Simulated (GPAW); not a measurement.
# Calculated records

Some values are withheld and marked by numbers in brackets.

**Angle-resolved view of monolayer T-SnS2**

The cell holds 3 atoms: 2 S and 1 Sn. Cell: a = 3.639 Å, b = 3.639 Å, c = 17.934 Å, α = 90.0°, β = 90.0°, γ = 120.0°. It derives from SnS2. How the cell was made: sheets cut from a layered crystal; 1 sheet.; then relaxed. Regions: L1, 1 atom (1 S); L2, 1 atom (1 Sn); L3, 1 atom (1 S). Vacuum lies along c.

```
method                        : DFT, PBEsol, PAW datasets of GPAW, plane waves, scalar-relativistic
program                       : GPAW 26.7.0
settings of one run           : cutoff 420 eV, 12×12×1 k-mesh, Fermi-Dirac occupations, smearing width 0.02 eV, gpaw pw, DOS method Gaussian, spectral half width 0.08 eV, supercell matrix ([1, 0, 0], [0, 1, 0], [0, 0, 1]), primitive lattice ([3.639, 0.0, 0.0], [-1.8195, 3.151466, 0.0], [0.0, 0.0, 17.934]) Å, weights of the smooth orbitals' Fourier coefficients, renormalised
cost                          : 2 runs, 82 s in all on 4 MPI ranks of Arm Neoverse V2, shared host (the runs of this entry)
notes                         : Spin–orbit coupling is left out, which matters for the heavy atoms here. The affinity uses the Kohn–Sham gap, which is too small, so the true affinity is lower and the true ionisation potential usually higher.
ionisation potential          : [1]
electron affinity (Kohn–Sham) : 5.21 eV
```

Fill in the bracketed values.

[1] ionisation potential (SnS2): 6.75 eV. The valence top of monolayer T-SnS2 lies 6.75 eV below the vacuum and the lowest empty level 5.21 eV.

[Logs are printed without paths, hosts, clocks, repeated set-up lines and the standing remarks that a program may print on its own settings, such as how far it seeks lower states.]

[Hosts, paths, dates, database ids (printed as entryN), source tags and the programs' standing remarks are cut or masked in the printed files.]

[Maps of the electrostatic potential energy from the unnamed code leave out the sawtooth potential of an applied field or a dipole correction, so their vacuum need not be flat; work functions include it.]
